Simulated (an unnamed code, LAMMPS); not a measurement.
# Ca2+ PF6- in sulfolane and 1,3-dioxolane at 350 K (197 atoms): a short ab initio trajectory

How do the atoms of Ca2+ PF6- in sulfolane and 1,3-dioxolane at 350 K (197 atoms) move, and what local order do they keep?

Method: Kohn-Sham DFT, PBEsol, PAW (set soft_2), plane waves, in the unnamed code.

## 1. The structure

The cell holds 197 atoms: 22 O, 4 S, 37 C, 74 H, 8 P, 48 F and 4 Ca. Cell: a = 13.294 Å, b = 13.294 Å, c = 13.294 Å, α = 90.0°, β = 90.0°, γ = 90.0°. 4 sulfolane, 7 1,3-dioxolane, 4 Ca2+, 8 PF6- placed at random, at 1.64 g/cm³; overlaps pushed apart, then 10 ps at 550 K with stiff harmonic cages for PF6 and BF4 with UFF radii; divalent ions of Li, Roberts, Chakravorty and Merz (J. Chem. Theory Comput. 9, 2733 (2013)); MMFF94 bonds, angles, torsions, charges and radii (Halgren, J. Comput. Chem. 17, 490 (1996)) in harmonic and 12-6 forms; charges of ions scaled by 0.8. Snapshot after 30 ps at 350 K and fixed volume.

What the set-up can't give: The network of contacts between molecules at the start is that of the classical potential that made the cell. The functional has no dispersion term, which matters for the binding between molecules or layers. The density was typed from a rule of thumb and may lie off the real one at this temperature. Sampling is at Γ alone, for a cell whose shortest periodic width is 13 Å.

## 2. Making the structure

A classical potential supplies the starting structure, since it reaches far longer times than DFT.

This step: classical MD, stiff harmonic cages for PF6 and BF4 with UFF radii; divalent ions of Li, Roberts, Chakravorty and Merz (J. Chem. Theory Comput. 9, 2733 (2013)); MMFF94 bonds, angles, torsions, charges and radii (Halgren, J. Comput. Chem. 17, 490 (1996)) in harmonic and 12-6 forms; charges of ions scaled by 0.8 (LAMMPS 22 Jul 2025 - Update 4).

File in.lmp:

```
# Ca2+ PF6- in sulfolane and 1,3-dioxolane
units real
atom_style full
boundary p p p
bond_style harmonic
angle_style harmonic
dihedral_style opls
improper_style harmonic
special_bonds lj 0 0 0.5 coul 0 0 0.75
read_data data.lmp
neigh_modify delay 0 every 1 check yes one 4000
comm_modify cutoff 12.0
timestep 0.5
thermo_style custom step time temp pe press density
thermo_modify norm yes
# push overlapping molecules apart
pair_style soft 2.6
pair_coeff * * 0.0
variable a equal ramp(1,60)
fix ad all adapt 1 pair soft a * * v_a
velocity all create 550 195663 mom yes dist gaussian
fix lim all nve/limit 0.03
fix lan all langevin 550 550 50 195664 zero yes
thermo 1000
run 3000 post no
unfix ad
pair_style lj/cut/coul/long 9.0
pair_modify mix arithmetic tail yes
pair_coeff 1 1 0.0763 3.0960   # O
pair_coeff 2 2 0.2681 3.4180   # S
pair_coeff 3 3 0.0678 3.3680   # C
pair_coeff 4 4 0.0216 2.5400   # H
pair_coeff 5 5 0.0763 3.0430   # O
pair_coeff 6 6 0.3050 3.6946   # P
# [... 20 lines left out ...]
compute msd all msd com yes
thermo 7500
fix md all nvt temp 350 350 100
run 30000 post no
print "== T350: mean square displacement over the hold $(c_msd[4]:%.2f) A^2"
unfix md
uncompute msd
write_dump all custom T350.dump id type xs ys zs modify sort id
```

On the command line:

```sh
$ lmp -in in.lmp -log none -nocite
```

Numbers of over 12 decimals in the logs are rounded to 6 here.

The log of the run:

```text
LAMMPS (22 Jul 2025 - Update 4)
Reading data file ...
  orthogonal box = (0 0 0) to (13.2945 13.2945 13.2945)
  197 atoms
  orthogonal box = (0 0 0) to (13.2945 13.2945 13.2945)
  281 bonds
  260 angles
  311 dihedrals
WARNING: Bond/angle/dihedral extent > half of periodic box length
   Step          Time           Temp          PotEng         Press         Density
         0   0              550            0.49974417     2199.9666      1.639001
      1000   500            541.69185      1.9895042      24490.391      1.639001
      2000   1000           503.59696      1.712726       18678.82       1.639001
      3000   1500           531.2331       1.7275659      25725.055      1.639001
WARNING: Bond/angle/dihedral extent > half of periodic box length
PPPM initialization ...
  G vector (1/distance) = 0.29747231
  grid = 8 8 8
[... 31 lines left out ...]
WARNING: Bond/angle/dihedral extent > half of periodic box length
   Step          Time           Temp          PotEng         Press         Density
[... 4 lines left out ...]
WARNING: Bond/angle/dihedral extent > half of periodic box length
WARNING: Bond/angle/dihedral extent > half of periodic box length
   Step          Time           Temp          PotEng         Press         Density
[... 2 lines left out ...]
     30000   29000          339.44678     -5.2950661      5131.495       1.639001
     37500   36500          338.55827     -5.3730834      534.80157      1.639001
     45000   44000          348.12123     -5.3740783     -601.56819      1.639001
     47000   46000          350.73384     -5.3608591      6636.9063      1.639001
WARNING: Bond/angle/dihedral extent > half of periodic box length
== T350: mean square displacement over the hold 4.50 A^2
```

The input also reads data.lmp (atoms, bonds and types; not printed here).

## 3. Single point at the start

A single point comes first, to see the forces before anything moves.

File input.yaml:

```yaml
crystal:
  lattice:
    - [13.2945, 0.0, 0.0]
    - [0.0, 13.2945, 0.0]
    - [0.0, 0.0, 13.2945]
  atoms:
    - { symbol: O, position: [0.06038, 0.6023, 0.79053] }
    - { symbol: S, position: [0.06383, 0.53445, 0.87768] }
    - { symbol: O, position: [0.13422, 0.45175, 0.8755] }
    - { symbol: C, position: [0.08227, 0.61001, 0.98471] }
    - { symbol: C, position: [0.9899, 0.60687, 0.04781] }
    - { symbol: C, position: [0.90455, 0.56294, 0.98472] }
    - { symbol: C, position: [0.93943, 0.49904, 0.89665] }
    - { symbol: H, position: [0.10003, 0.68822, 0.95784] }
    - { symbol: H, position: [0.14747, 0.58724, 0.03124] }
    - { symbol: H, position: [0.97486, 0.67477, 0.08735] }
    - { symbol: H, position: [0.00146, 0.56342, 0.11182] }
    - { symbol: H, position: [0.85591, 0.62069, 0.94935] }
    - { symbol: H, position: [0.84826, 0.52348, 0.03085] }
    - { symbol: H, position: [0.94479, 0.41793, 0.91071] }
    - { symbol: H, position: [0.89999, 0.51256, 0.8273] }
    - { symbol: O, position: [0.675, 0.2365, 0.32969] }
    - { symbol: S, position: [0.76131, 0.23372, 0.39885] }
    - { symbol: O, position: [0.8017, 0.32894, 0.43638] }
    - { symbol: C, position: [0.73045, 0.14919, 0.4962] }
    - { symbol: C, position: [0.81541, 0.07636, 0.50424] }
    - { symbol: C, position: [0.83546, 0.05865, 0.39325] }
    - { symbol: C, position: [0.8535, 0.15988, 0.34839] }
    - { symbol: H, position: [0.65567, 0.11599, 0.46763] }
    - { symbol: H, position: [0.7113, 0.18449, 0.56747] }
    - { symbol: H, position: [0.79288, 0.00694, 0.54447] }
    - { symbol: H, position: [0.88449, 0.10501, 0.53414] }
    - { symbol: H, position: [0.76175, 0.03408, 0.36684] }
    - { symbol: H, position: [0.89397, 0.99816, 0.37377] }
    - { symbol: H, position: [0.92608, 0.19089, 0.37629] }
    - { symbol: H, position: [0.84669, 0.16389, 0.26308] }
    - { symbol: O, position: [0.76362, 0.62703, 0.59707] }
    - { symbol: S, position: [0.85169, 0.64786, 0.53526] }
    [... 159 atom lines left out ...]
    - { symbol: F, position: [0.8166, 0.81449, 0.71784] }
    - { symbol: F, position: [0.85145, 0.94448, 0.85322] }
    - { symbol: Ca, position: [0.11527, 0.69615, 0.63694] }
    - { symbol: Ca, position: [0.26746, 0.35393, 0.80152] }
    - { symbol: Ca, position: [0.70531, 0.83945, 0.94398] }
    - { symbol: Ca, position: [0.56595, 0.27508, 0.1978] }
kpoints:
  mp_grid: { grid: [1, 1, 1] }
hamiltonian:
  xc: pbesol
scf:
  occupations: { method: fermi_dirac, width: 0.05 }
output:
  forces: true
  stress: true
```

On the command line:

```sh
$ dft run input.yaml --threads 4 --pin off --max-ram 8192MiB --backend cpu --events-out ev --progress --plain --runs-dir out
```

The log of the run:

```text
Engine: dft, aarch64-unknown-linux-gnu
Pseudopotentials: kind: paw
Pseudopotential: O, paw, valence charge 6, recommended cutoff 420 eV (normal), O.paw
Pseudopotential: S, paw, valence charge 6, recommended cutoff 420 eV (normal), S.paw
Pseudopotential: C, paw, valence charge 4, recommended cutoff 420 eV (normal), C.paw
Pseudopotential: H, paw, valence charge 1, recommended cutoff 420 eV (normal), H.paw
Pseudopotential: P, paw, valence charge 5, recommended cutoff 420 eV (normal), P.paw
Pseudopotential: F, paw, valence charge 7, recommended cutoff 420 eV (normal), F.paw
Pseudopotential: Ca, paw, valence charge 10, recommended cutoff 420 eV (normal), Ca.paw
Functional definition: PBEsol
  exchange = pbesol_x
  correlation = pbesol_c
Crystal: 197 atoms, lattice volume = 2349.720 Å³
Basis set: ecut = 420 eV, 45961 PW (Γ), exchange–correlation on 180×180×180 points (8 copies of the dense FFT grid, shifted against one another)
Bands: 594, of which v1, the nominal top of the filled ones, is band 397 counted from 1 (396 counted from 0)
Symmetry: 1 space group operations
Space group: P1 (ITA 1), of the structure as read, at distance tolerance 1.3e-4 Å
k-points: 1
Non-local potential: O, projectors of the file, l = 0: 2, l = 1: 2, l = 2: 1
Non-local potential: S, projectors of the file, l = 0: 2, l = 1: 2, l = 2: 2
Non-local potential: C, projectors of the file, l = 0: 2, l = 1: 2, l = 2: 1
Non-local potential: H, projectors of the file, l = 0: 2, l = 1: 1
Non-local potential: P, projectors of the file, l = 0: 2, l = 1: 2, l = 2: 2
Non-local potential: F, projectors of the file, l = 0: 2, l = 1: 2, l = 2: 1
Non-local potential: Ca, projectors of the file, l = 0: 3, l = 1: 2, l = 2: 2
PAW form: soft (Blöchl's): semilocal exchange-correlation on the pseudo side does not see the compensation charge
PAW frozen core: O, regenerated for the run's functional, and the local potential with it (the file was generated under x = pbe(κ = 0.804, μ = 0.219515), c = pbe(β = 0.066725))
PAW frozen core: S, regenerated for the run's functional, and the local potential with it (the file was generated under x = pbe(κ = 0.804, μ = 0.219515), c = pbe(β = 0.066725))
PAW frozen core: C, regenerated for the run's functional, and the local potential with it (the file was generated under x = pbe(κ = 0.804, μ = 0.219515), c = pbe(β = 0.066725))
PAW frozen core: P, regenerated for the run's functional, and the local potential with it (the file was generated under x = pbe(κ = 0.804, μ = 0.219515), c = pbe(β = 0.066725))
PAW frozen core: F, regenerated for the run's functional, and the local potential with it (the file was generated under x = pbe(κ = 0.804, μ = 0.219515), c = pbe(β = 0.066725))
PAW frozen core: Ca, regenerated for the run's functional, and the local potential with it (the file was generated under x = pbe(κ = 0.804, μ = 0.219515), c = pbe(β = 0.066725))
PAW one-centre angular grid: O, 110 points (default); XC on 64 Gauss nodes
PAW one-centre angular grid: S, 110 points (default); XC on 64 Gauss nodes
PAW one-centre angular grid: C, 110 points (default); XC on 64 Gauss nodes
PAW one-centre angular grid: H, 110 points (default); XC on 64 Gauss nodes
PAW one-centre angular grid: P, 110 points (default); XC on 64 Gauss nodes
PAW one-centre angular grid: F, 110 points (default); XC on 64 Gauss nodes
PAW one-centre angular grid: Ca, 110 points (default); XC on 64 Gauss nodes
Initial density: superposition of atomic densities (neutral atoms: chi_scale 0, normalization atom), corrected by the library's trained network
Initial wavefunctions: pseudopotential atomic-orbital guess
Functional: x = pbesol(κ = 0.804, μ = 0.123457), c = pbesol(β = 0.046)
SCF iter   1: F=—  HF=-77705.432882 eV  |F-HF|=—  |Δ(HF+E_count)|=         —  Δρ=9.97e-3  dr2=2.06e0  ethr=1.77e-3  ⟨swp⟩=8.0  Hψ=3524  notcnv=0  defer=142
preconditioner: auto → Resta (q_TF=auto, 2.277 Å⁻¹)  ε∞=2.5  [insulator: Δε(μ)=4.652 eV  Ē_g=17.207 eV  σ=0.050 eV  W_gap=1.00  n_scr=460 (ndim 8)  ℏωp=21.3 eV  f_vac=0.300  D(μ)=0.00/eV (n_scr^D=0)  ε∞_Penn≈2.5]
SCF iter   2: F=—  HF=-77704.866680 eV  |F-HF|=—  |Δ(HF+E_count)|=   5.66e-1  Δρ=3.26e-3  dr2=2.98e-1  ethr=2.60e-4  ⟨swp⟩=2.0  Hψ=1025  notcnv=0  defer=191
SCF iter   3: F=—  HF=-77704.819403 eV  |F-HF|=—  |Δ(HF+E_count)|=   4.73e-2  Δρ=1.45e-3  dr2=9.07e-2  ethr=3.75e-5  ⟨swp⟩=3.0  Hψ=704  notcnv=0  defer=57
automatic band count: iteration 3 solves 460 bands in place of 594: the levels show a gap, and the empty bands left out lie too high to hold charge; the band table lists the bands solved (type scf.n_extra_bands for more)
SCF iter   4: F=—  HF=-77704.804338 eV  |F-HF|=—  |Δ(HF+E_count)|=   1.51e-2  Δρ=6.65e-4  dr2=1.16e-2  ethr=1.14e-5  ⟨swp⟩=2.0  Hψ=803  notcnv=0  defer=58
SCF iter   5: F=—  HF=-77704.803676 eV  |F-HF|=—  |Δ(HF+E_count)|=   6.62e-4  Δρ=3.94e-4  dr2=3.29e-3  ethr=1.46e-6  ⟨swp⟩=3.0  Hψ=763  notcnv=0  defer=58
SCF iter   6: F=—  HF=-77704.803437 eV  |F-HF|=—  |Δ(HF+E_count)|=   2.39e-4  Δρ=1.27e-4  dr2=4.09e-4  ethr=4.15e-7  ⟨swp⟩=3.0  Hψ=801  notcnv=0  defer=58
SCF iter   7: F=—  HF=-77704.803477 eV  |F-HF|=—  |Δ(HF+E_count)|=   3.99e-5  Δρ=4.80e-5  dr2=5.48e-5  ethr=5.15e-8  ⟨swp⟩=3.0  Hψ=817  notcnv=0  defer=58
SCF iter   8: F=—  HF=-77704.804152 eV  |F-HF|=—  |Δ(HF+E_count)|=   6.75e-4  Δρ=2.05e-5  dr2=1.02e-5  ethr=6.90e-9  ⟨swp⟩=2.0  Hψ=798  notcnv=0  defer=58
SCF iter   9: F=—  HF=-77704.804154 eV  |F-HF|=—  |Δ(HF+E_count)|=   1.82e-6  Δρ=7.30e-6  dr2=1.41e-6  ethr=1.28e-9  ⟨swp⟩=2.0  Hψ=801  notcnv=0  defer=58
SCF iter  10: F=—  HF=-77704.804154 eV  |F-HF|=—  |Δ(HF+E_count)|=   9.77e-8  Δρ=4.31e-6  dr2=4.08e-7  ethr=1.78e-10  ⟨swp⟩=3.0  Hψ=876  notcnv=0  defer=58
SCF iter  11: F=-77704.804154 eV  HF=-77704.804154 eV  |F-HF|=2.45e-8  |Δ(HF+E_count)|=   7.39e-8  Δρ=1.43e-6  dr2=5.26e-8  ethr=1.26e-11  ⟨swp⟩=3.0  Hψ=1851  notcnv=0
SCF 1 converged in 11 iterations: F = -77704.804154 eV  dr2 = 5.26e-8
  greatest PAW one-centre occupation: 0.996 electrons in one spin orbital (limit 2), on the Ca atom at site 193 (counted from 0), in its partial waves of l = 0
SCF converged after 11 iterations
Free energy (F): -77704.804154 eV
Harris-Foulkes:  -77704.804154 eV  (|F-HF|=2.45e-8)
Internal energy: -77704.804154 eV  (E = F + TS)
E sigma→0 (E₀):  -77704.804154 eV
Fermi energy:    2.568223 eV
--- Per-component energies (eV) ---
  E_band       = -7279.954224
  E_kinetic    = 20449.744874
  E_local      = -90779.529497  (includes V_loc(G=0)·N_el)
  E_nonlocal   = 6331.914487
  E_hartree    = 36420.602909
  E_xc         = -9230.116014
  E_vxc        = -11507.685136  (∫ρ·V_xc dr)
  E_paw        = -26352.862050  (= ΣΔE_a)
  E_vpaw       = -4615.653657  (= ΣTr[D̂ρ^β])
  E_aug_tail   = 0.053072  (compensation charges beyond the density's cutoff)
  E_ewald      = -14549.297976
  E_core_change = 4.686042  (= ΣΔE_core)
  E_smearing   = -0.000000  (= −TS)
  E_closure    = -0.000000  (closes the sum)
  Σ components = -77704.804154   (vs F -77704.804154, Δ=0.00e0)
--- Forces (eV/Å), atoms counted from 1 ---
  atom   1  O      0.29156758    -0.21963137    -0.29624280
  atom   2  S      0.33118159     1.51797192    -1.09406356
  atom   3  O      0.49842224    -0.95484339    -0.13125348
  atom   4  C      1.47740305     1.51886339     0.85527672
  atom   5  C     -0.75180429    -0.48134891    -1.23592912
  atom   6  C     -1.72666642     0.80507861    -0.19814778
  atom   7  C      0.36937374    -0.93492598     1.23965373
  atom   8  H     -0.22932343    -0.70569441    -0.07319674
  atom   9  H      0.06386355    -0.26141641    -0.61395992
  atom  10  H     -0.57834943     1.58598950    -0.30324449
  atom  11  H      0.54728251    -2.07623596     1.53489999
  atom  12  H      0.44873271     0.28079304     0.23076151
  atom  13  H      0.24138548    -0.31892447     0.13024685
  atom  14  H     -0.26924236    -0.20818126     0.12228794
[...]
atom 196  Ca     0.60122567     0.87231609     0.26291807
  atom 197  Ca    -0.17292476     0.36274605     0.81491808
  max |Σ_I F_I| component: 2.16e-4 eV/Å
--- Stress (GPa, compression-positive) ---
        3.487499       1.031038       0.083291
        1.031038       3.323496       0.216579
        0.083291       0.216579       1.861770
  P = ⅓ Tr σ = 2.8909 GPa (28.909 kbar)
```

Elapsed: 77 s, on 4 threads of Arm Neoverse N1, shared host; peak memory 3.6 GiB; 5 min of CPU time.

The run gave:

```
free energy            : -77704.8042 eV
free energy per atom   : -394.4406 eV/atom
SCF cycles             : 11
pressure               : 2.891 GPa
r.m.s. force component : 1.033 eV/Å
longest force          : 6.495 eV/Å
Fermi energy           : 2.568 eV
```

The r.m.s. force component of 1.0 eV/Å and the pressure of 2.9 GPa set the starting point.

Length of the force by element:

| element | coordination | atoms | mean length of the force (eV/Å) | spread | least | most |
| --- | --- | --- | --- | --- | --- | --- |
| C | all | 37 | 1.86 | 0.701 | 0.859 | 3.78 |
| Ca | all | 4 | 0.785 | 0.242 | 0.441 | 1.09 |
| F | all | 48 | 1.73 | 0.886 | 0.512 | 5.18 |
| H | all | 74 | 1.06 | 0.666 | 0.281 | 3.52 |
| O | all | 22 | 1.33 | 0.574 | 0.470 | 2.91 |
| P | all | 8 | 3.62 | 1.28 | 2.28 | 6.49 |
| S | all | 4 | 2.11 | 0.469 | 1.45 | 2.64 |

(Part 1 of 3 ends here.)

[Logs are printed without paths, hosts, clocks, repeated set-up lines and the standing remarks that a program may print on its own settings, such as how far it seeks lower states.]

[Hosts, paths, dates, database ids (printed as entryN), source tags and the programs' standing remarks are cut or masked in the printed files.]

[The MMFF94 radii named for the starting cell were scaled by 0.96; in molecules described by MMFF94, hydrogen bound to N, O or S took a small fixed 12-6 site in their place.]
